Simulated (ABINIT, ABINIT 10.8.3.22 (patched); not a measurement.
# KBr (Pm-3m): making up for missing bands

Wanted: gap and time of KBr (Pm-3m) with truncated and completed band sums.

Calculated with ABINIT 10.8.3.22 (patched build); LDA and many-body steps on it, plane waves.

### 1. Set-up

Symmetry: Pm-3m, No. 221, cubic system. The conventional cell has a = 4.043 Å, b = 4.043 Å, c = 4.043 Å, α = 90.00°, β = 90.00°, γ = 90.00°. Nearest to K lie 8 Br at 3.50 Å. Nearest to Br lie 8 K at 3.50 Å. Farther neighbours and most contacts between anions are not listed.

The cell and positions are those that the Materials Project relaxed with its own functionals (PBE, PBE+U or r2SCAN), kept fixed. This is not the form that KBr usually takes at ambient conditions.

### 2. Empty states on the mesh, 2×2×2 mesh, 61 bands

This step: ABINIT 10.8.3.22 (patched build); DFT, LDA, plane waves, norm-conserving pseudopotentials.

The sums over transitions need many empty states on a uniform mesh; this step solves for them.

run.abi

```
acell 3*1.0 Angstrom
rprim 
  4.043499000000 0.000000000000 0.000000000000
  0.000000000000 4.043499000000 0.000000000000
  0.000000000000 0.000000000000 4.043499000000
ntypat 2
znucl 19 35
natom 2
typat 1 2
xred 
  0.000000000000 0.000000000000 0.000000000000
  0.500000000000 0.500000000000 0.500000000000
pp_dirpath "pseudos"
pseudos "K.upf, Br.upf"
ecut 32
ngkpt 2 2 2
nshiftk 1
shiftk 0 0 0
kptopt 1
chksymbreak 0
iscf -2
irdden 1
istwfk *1
nband 61
nbdbuf 4
tolwfr 1e-09
nstep 60
prtvol 0
indata_prefix "in"
outdata_prefix "out"
tmpdata_prefix "tmp"
```

Started as:

```
$ abinit run.abi > log
```

Numbers of over 12 decimals in the logs are rounded to 6 here.

Log:

```text
.Version 10.8.3.22 of ABINIT. v10.8.2 released Aug 2026.

 Symmetries : space group Pm -3 m (#221); Bravais cP (primitive cubic)
[... echo of the input left out ...]
== DATASET  1 ==================================================================
-   mpi_nproc: 1, omp_nthreads: -1 (-1 if OMP is not activated)

--- !DatasetInfo
iteration_state: {dtset: 1, }
dimensions: {natom: 2, nkpt: 4, mband: 61, nsppol: 1, nspinor: 1, nspden: 1, mpw: 3900, }
cutoff_energies: {ecut:  32.0, pawecutdg:  -1.0, }
[...]
1.19610    1.40974    1.42375    1.42375    1.42375    1.42847    1.42847    1.42847
   1.46362    1.46362    1.46362    1.53376    1.53376    1.53376    1.60730    1.60730
   1.60730    1.62653    1.62914    1.62914    1.65719
 prteigrs : prtvol=0 or 1, do not print more k-points.

== END DATASET(S) ==============================================================
================================================================================

 -outvars: echo values of variables after computation  --------
            nband          61
             nkpt           4
          spgroup         221
 [... the other variables as echoed above ...]

 Calculation completed.
```

Elapsed: 35 s, on 1 MPI rank of Arm Neoverse N1, shared host; peak memory 0.07 GiB.

This step gave:

```
gap                                                           : 3.473 eV
k of the valence top                                          : 0.5, 0.5, 0
k of the conduction bottom                                    : 0, 0, 0
least direct gap                                              : 3.741 eV
k points computed                                             : 4
lowest point of the top converged band, above the valence top : 41.69 eV
```

On this mesh the gap is 3.473 eV.

The density comes from a self-consistent run that is not shown.

### 3. Screening, 2×2×2 mesh, 57 bands, screening to 122.5 eV

The RPA dielectric matrix is built and inverted for each q.

This step: RPA screening on LDA, plane waves, norm-conserving pseudopotentials.

run.abi: that of step 2 with these lines changed.

```diff
@@ -20,10 +20,11 @@
 chksymbreak 0
-iscf -2
-irdden 1
 istwfk *1
-nband 61
-nbdbuf 4
-tolwfr 1e-09
-nstep 60
-prtvol 0
+occopt 1
+irdwfk 1
+optdriver 3
+nband 57
+ecuteps 4.5
+inclvkb 2
+awtr 1
+symchi 1
 indata_prefix "in"
```

Started as:

```
$ abinit run.abi > log
```

Log:

```text
.Version 10.8.3.22 of ABINIT. v10.8.2 released Aug 2026.

 Symmetries : space group Pm -3 m (#221); Bravais cP (primitive cubic)
[... echo of the input left out ...]
== DATASET  1 ==================================================================
-   mpi_nproc: 1, omp_nthreads: -1 (-1 if OMP is not activated)

--- !DatasetInfo
iteration_state: {dtset: 1, }
dimensions: {natom: 2, nkpt: 4, mband: 57, nsppol: 1, nspinor: 1, nspden: 1, mpw: 3900, }
cutoff_energies: {ecut:  32.0, pawecutdg:  -1.0, }
electrons: {nelect:   1.60000000E+01, charge:   0.00000000E+00, occopt:   1.00000000E+00, tsmear:   1.00000000E-02, }

 SCREENING: Calculation of the susceptibility and dielectric matrices

 Based on a program developped by R.W. Godby, V. Olevano, G. Onida, and L. Reining.
 Incorporated in ABINIT by V. Olevano, G.-M. Rignanese, and M. Torrent.
.Using double precision arithmetic ; gwpc =  8

[... cell and pseudopotentials left out ...]
--------------------------------------------------------------------------------

 ==== K-mesh for the wavefunctions ====
 Number of points in the irreducible wedge :     4
[... list of points left out ...]
 Together with 48 symmetry operations and time-reversal symmetry
 yields     8 points in the full Brillouin Zone.

 ==== Q-mesh for the screening function ====
 Number of points in the irreducible wedge :     4
[... list of points left out ...]
 Together with 48 symmetry operations and time-reversal symmetry
 yields     8 points in the full Brillouin Zone.

 setmesh: FFT mesh size selected  =    27x   27x   27
          total number of points  =        19683

 vcoul_init : cutoff-mode = AUXILIARY_FUNCTION
 q-points for optical limit:   1
     1)      0.000010    0.000020    0.000030

- screening: taking advantage of time-reversal symmetry
- Maximum band index for partially occupied states nbvw = 8
- Remaining bands to be divided among processors   nbcw = 49
- Number of bands treated by each node ~49

 Number of electrons calculated from density =   16.0000; Expected =   16.0000
 average of density, n =  0.035863
 r_s =    1.8811
 omega_plasma =   18.2676 [eV]

 calculating chi0 at frequencies [eV] :
  1    0.000000E+00    0.000000E+00
  2    0.000000E+00    1.826759E+01

--------------------------------------------------------------------------------
  q-point number  1        q = ( 0.000000, 0.000000, 0.000000) [r.l.u.]
--------------------------------------------------------------------------------
[... chi0 elements left out ...]
 For q-point:  0.000010 0.000020 0.000030
  dielectric constant =   3.6045
  dielectric constant without local fields =   4.2534

  Average fulfillment of the sum rule on Im[epsilon] for q-point    1 :     62.94  [%]
[... wings left out ...]
  q-point number  2        q = ( 0.500000, 0.000000, 0.000000) [r.l.u.]
--------------------------------------------------------------------------------
[... chi0 elements left out ...]
  Average fulfillment of the sum rule on Im[epsilon] for q-point    2 :     72.35  [%]

 [... 2 further q-points ...]
```

The job ended after 10 s (1 MPI rank; peak memory 0.15 GiB).

This step gave:

| Item | Value |
| --- | --- |
| ε∞ with local fields, on this mesh, along the program's q direction | 3.604 |
| the same without local fields | 4.253 |
| plasma frequency | 18.27 eV |
| plane waves in the screening matrix | 203 |

Local fields lower ε∞ by 15 %. On a Γ-centred mesh this coarse the value itself is usually too large, while a short band sum pulls it down.

### 4. 57 bands

The self-energy is evaluated for the states that the input lists, and the levels follow from it, in one-shot runs by the linearised quasiparticle equation.

This step: G0W0 on LDA, plane waves, norm-conserving pseudopotentials.

run.abi: that of step 3 with these lines changed.

```diff
@@ -23,8 +23,17 @@
 irdwfk 1
-optdriver 3
+optdriver 4
 nband 57
+gwcalctyp 0
+ecutsigx 32
+symsigma 1
+nkptgw 2
+kptgw 
+  0.5000000000 0.5000000000 0.0000000000
+  0.0000000000 0.0000000000 0.0000000000
+bdgw 
+  6 10
+  6 11
 ecuteps 4.5
-inclvkb 2
-awtr 1
-symchi 1
+irdscr 1
+ppmodel 1
 indata_prefix "in"
```

Started as:

```
$ abinit run.abi > log
```

Log:

```text
.Version 10.8.3.22 of ABINIT. v10.8.2 released Aug 2026.

 Symmetries : space group Pm -3 m (#221); Bravais cP (primitive cubic)
[... echo of the input left out ...]
== DATASET  1 ==================================================================
-   mpi_nproc: 1, omp_nthreads: -1 (-1 if OMP is not activated)

--- !DatasetInfo
iteration_state: {dtset: 1, }
dimensions: {natom: 2, nkpt: 4, mband: 57, nsppol: 1, nspinor: 1, nspden: 1, mpw: 3900, }
cutoff_energies: {ecut:  32.0, pawecutdg:  -1.0, }
electrons: {nelect:   1.60000000E+01, charge:   0.00000000E+00, occopt:   1.00000000E+00, tsmear:   1.00000000E-02, }

 SIGMA: Calculation of the GW corrections

 Based on a program developped by R.W. Godby, V. Olevano, G. Onida, and L. Reining.
 Incorporated in ABINIT by V. Olevano, G.-M. Rignanese, and M. Torrent.
.Using double precision arithmetic ; gwpc =  8

[... cell and pseudopotentials left out ...]
--------------------------------------------------------------------------------

 ==== K-mesh for the wavefunctions ====
 Number of points in the irreducible wedge :     4
[... list of points left out ...]
 Together with 48 symmetry operations and time-reversal symmetry
 yields     8 points in the full Brillouin Zone.

 ==== Q-mesh for screening function ====
 Number of points in the irreducible wedge :     4
[... list of points left out ...]
 Together with 48 symmetry operations and time-reversal symmetry
 yields     8 points in the full Brillouin Zone.

 vcoul_init : cutoff-mode = AUXILIARY_FUNCTION
 q-points for optical limit:   1
     1)      0.000010    0.000020    0.000030
 setmesh: FFT mesh size selected  =    40x   40x   40
          total number of points  =        64000

 Number of electrons calculated from density =   16.0000; Expected =   16.0000
 average of density, n =  0.035863
 r_s =    1.8811
 omega_plasma =   18.2676 [eV]

 === KS Band Gaps ===
  >>>> For spin  1
   Minimum direct gap =   3.7415 [eV], located at k-point      :   0.0000  0.0000  0.0000
   Fundamental gap    =   3.4734 [eV], Top of valence bands at :   0.5000  0.5000  0.0000
                                       Bottom of conduction at :   0.0000  0.0000  0.0000
 SIGMA fundamental parameters:
 PLASMON POLE MODEL  1
 number of plane-waves for SigmaX                 3887
 number of plane-waves for SigmaC and W            203
 number of plane-waves for wavefunctions          3887
 number of bands                                    57
 number of independent spin polarizations            1
 number of spinorial components                      1
 number of k-points in IBZ                           4
 number of q-points in IBZ                           4
 number of symmetry operations                      48
 number of k-points in BZ                            8
 number of q-points in BZ                            8
 number of frequencies for dSigma/dE                 9
 frequency step for dSigma/dE [eV]                0.25
 number of omega for Sigma on real axis              0
 max omega for Sigma on real axis  [eV]           0.00
 zcut for avoiding poles [eV]                     0.10

 EPSILON^-1 parameters (SCR file):
 dimension of the eps^-1 matrix on file            203
 dimension of the eps^-1 matrix used               203
 number of plane-waves for wavefunctions          3887
 number of bands                                    57
 number of q-points in IBZ                           4
 number of frequencies                               2
 number of real frequencies                          1
 number of imag frequencies                          1

 matrix elements of self-energy operator (all in [eV])

 Perturbative Calculation

--- !SelfEnergy_ee
iteration_state: {dtset: 1, }
kpoint     : [   0.500,    0.500,    0.000, ]
spin       : 1
KS_gap     :    4.912
QP_gap     :    7.362
Delta_QP_KS:    2.449
data: !SigmaeeData |
     Band     E0 <VxcDFT>   SigX SigC(E0)      Z dSigC/dE  Sig(E)    E-E0       E
        6  -0.485 -11.786 -15.596   2.353   0.792  -0.262 -12.940  -1.154  -1.640
        7  -0.485 -11.786 -15.596   2.353   0.792  -0.262 -12.940  -1.154  -1.640
        8   0.934 -12.877 -16.623   2.392   0.807  -0.238 -13.970  -1.093  -0.159
        9   5.846  -7.855  -3.158  -3.097   0.847  -0.180  -6.499   1.356   7.202
       10   7.173  -9.021  -3.831  -3.116   0.844  -0.186  -7.271   1.750   8.923

--- !SelfEnergy_ee
iteration_state: {dtset: 1, }
kpoint     : [   0.000,    0.000,    0.000, ]
spin       : 1
KS_gap     :    3.741
QP_gap     :    6.106
Delta_QP_KS:    2.365
data: !SigmaeeData |
     Band     E0 <VxcDFT>   SigX SigC(E0)      Z dSigC/dE  Sig(E)    E-E0       E
        6   0.666 -12.659 -16.413   2.367   0.807  -0.238 -13.779  -1.120  -0.454
        7   0.666 -12.659 -16.413   2.367   0.807  -0.238 -13.779  -1.120  -0.454
        8   0.666 -12.659 -16.413   2.367   0.807  -0.238 -13.779  -1.120  -0.454
        9   4.407  -7.880  -3.262  -3.146   0.846  -0.182  -6.635   1.245   5.652
       10   6.528  -8.328  -3.363  -3.072   0.847  -0.181  -6.725   1.603   8.130
       11   6.528  -8.328  -3.363  -3.072   0.847  -0.181  -6.725   1.603   8.130

== END DATASET(S) ==============================================================
================================================================================

 -outvars: echo values of variables after computation  --------
           etotal      0.0000000000E+00
            nband          57
             nkpt           4
          spgroup         221
 [... the other variables as echoed above ...]

 Calculation completed.
```

Run time: 14 s. Hardware: 1 MPI rank; peak memory 0.17 GiB.

This step gave:

```
G0W0 gap on the points computed              : 5.811 eV
starting gap on the mesh                     : 3.473 eV
k of the valence top                         : 0.5, 0.5, 0
k of the conduction bottom                   : 0, 0, 0
Z at the valence top                         : 0.807
Z at the conduction bottom                   : 0.846
least direct G0W0 gap on the computed points : 6.106 eV
```

The gap on the mesh goes from 3.47 eV to 5.81 eV, a correction of +2.34 eV.

### 5. Screening, 2×2×2 mesh, 16 bands, screening to 122.5 eV

This step: RPA screening on LDA, plane waves, norm-conserving pseudopotentials.

run.abi: that of step 4 with these lines changed.

```diff
@@ -23,17 +23,8 @@
 irdwfk 1
-optdriver 4
-nband 57
-gwcalctyp 0
-ecutsigx 32
-symsigma 1
-nkptgw 2
-kptgw 
-  0.5000000000 0.5000000000 0.0000000000
-  0.0000000000 0.0000000000 0.0000000000
-bdgw 
-  6 10
-  6 11
+optdriver 3
+nband 16
 ecuteps 4.5
-irdscr 1
-ppmodel 1
+inclvkb 2
+awtr 1
+symchi 1
 indata_prefix "in"
```

Started as:

```
$ abinit run.abi > log
```

Log:

```text
.Version 10.8.3.22 of ABINIT. v10.8.2 released Aug 2026.

 Symmetries : space group Pm -3 m (#221); Bravais cP (primitive cubic)
[... echo of the input left out ...]
== DATASET  1 ==================================================================
-   mpi_nproc: 1, omp_nthreads: -1 (-1 if OMP is not activated)

--- !DatasetInfo
iteration_state: {dtset: 1, }
dimensions: {natom: 2, nkpt: 4, mband: 16, nsppol: 1, nspinor: 1, nspden: 1, mpw: 3900, }
cutoff_energies: {ecut:  32.0, pawecutdg:  -1.0, }
electrons: {nelect:   1.60000000E+01, charge:   0.00000000E+00, occopt:   1.00000000E+00, tsmear:   1.00000000E-02, }

 SCREENING: Calculation of the susceptibility and dielectric matrices

 Based on a program developped by R.W. Godby, V. Olevano, G. Onida, and L. Reining.
 Incorporated in ABINIT by V. Olevano, G.-M. Rignanese, and M. Torrent.
.Using double precision arithmetic ; gwpc =  8

[... cell and pseudopotentials left out ...]
--------------------------------------------------------------------------------

 ==== K-mesh for the wavefunctions ====
 Number of points in the irreducible wedge :     4
[... list of points left out ...]
 Together with 48 symmetry operations and time-reversal symmetry
 yields     8 points in the full Brillouin Zone.

 ==== Q-mesh for the screening function ====
 Number of points in the irreducible wedge :     4
[... list of points left out ...]
 Together with 48 symmetry operations and time-reversal symmetry
 yields     8 points in the full Brillouin Zone.

 setmesh: FFT mesh size selected  =    27x   27x   27
          total number of points  =        19683

 vcoul_init : cutoff-mode = AUXILIARY_FUNCTION
 q-points for optical limit:   1
     1)      0.000010    0.000020    0.000030

- screening: taking advantage of time-reversal symmetry
- Maximum band index for partially occupied states nbvw = 8
- Remaining bands to be divided among processors   nbcw = 8
- Number of bands treated by each node ~8

 Number of electrons calculated from density =   16.0000; Expected =   16.0000
 average of density, n =  0.035863
 r_s =    1.8811
 omega_plasma =   18.2676 [eV]

 calculating chi0 at frequencies [eV] :
  1    0.000000E+00    0.000000E+00
  2    0.000000E+00    1.826759E+01

--------------------------------------------------------------------------------
  q-point number  1        q = ( 0.000000, 0.000000, 0.000000) [r.l.u.]
--------------------------------------------------------------------------------
[... chi0 elements left out ...]
 For q-point:  0.000010 0.000020 0.000030
  dielectric constant =   3.5342
  dielectric constant without local fields =   3.9892

  Average fulfillment of the sum rule on Im[epsilon] for q-point    1 :     18.35  [%]
[... wings left out ...]
  q-point number  2        q = ( 0.500000, 0.000000, 0.000000) [r.l.u.]
--------------------------------------------------------------------------------
[... chi0 elements left out ...]
  Average fulfillment of the sum rule on Im[epsilon] for q-point    2 :     34.01  [%]

 [... 2 further q-points ...]
```

Run time: 4.4 s. Hardware: 1 MPI rank; peak memory 0.11 GiB.

Numbers from this step:

```yaml
eps_infinity_with_local_fields_on_this_mesh_along_the_program_s_q_direction: 3.534
the_same_without_local_fields: 3.989
plasma_frequency: 18.27 eV
plane_waves_in_the_screening_matrix: 203
```

[end of part 1 of 2]

[Paths, hosts, dates, memory and timing lines, banners, echoed tables and standing remarks are left out of the program output.]

[Logs are printed without paths, hosts, clocks, repeated set-up lines and the standing remarks that a program may print on its own settings, such as how far it seeks lower states.]

[Runs of the session that timed out or met a known fault of the program may be left out.]

[Hosts, paths, dates, database ids (printed as entryN), source tags and the programs' standing remarks are cut or masked in the printed files.]

[G0W0 gaps are taken among the corrected bands and points alone; a level outside them can change the order at an edge.]

[Where the unnamed code stands beside ABINIT at settings called matched, ABINIT's density can come from a denser mesh and the files from another edition; pairs whose starting gaps differed by over 0.03 eV were left out, so agreement reads better than it is.]
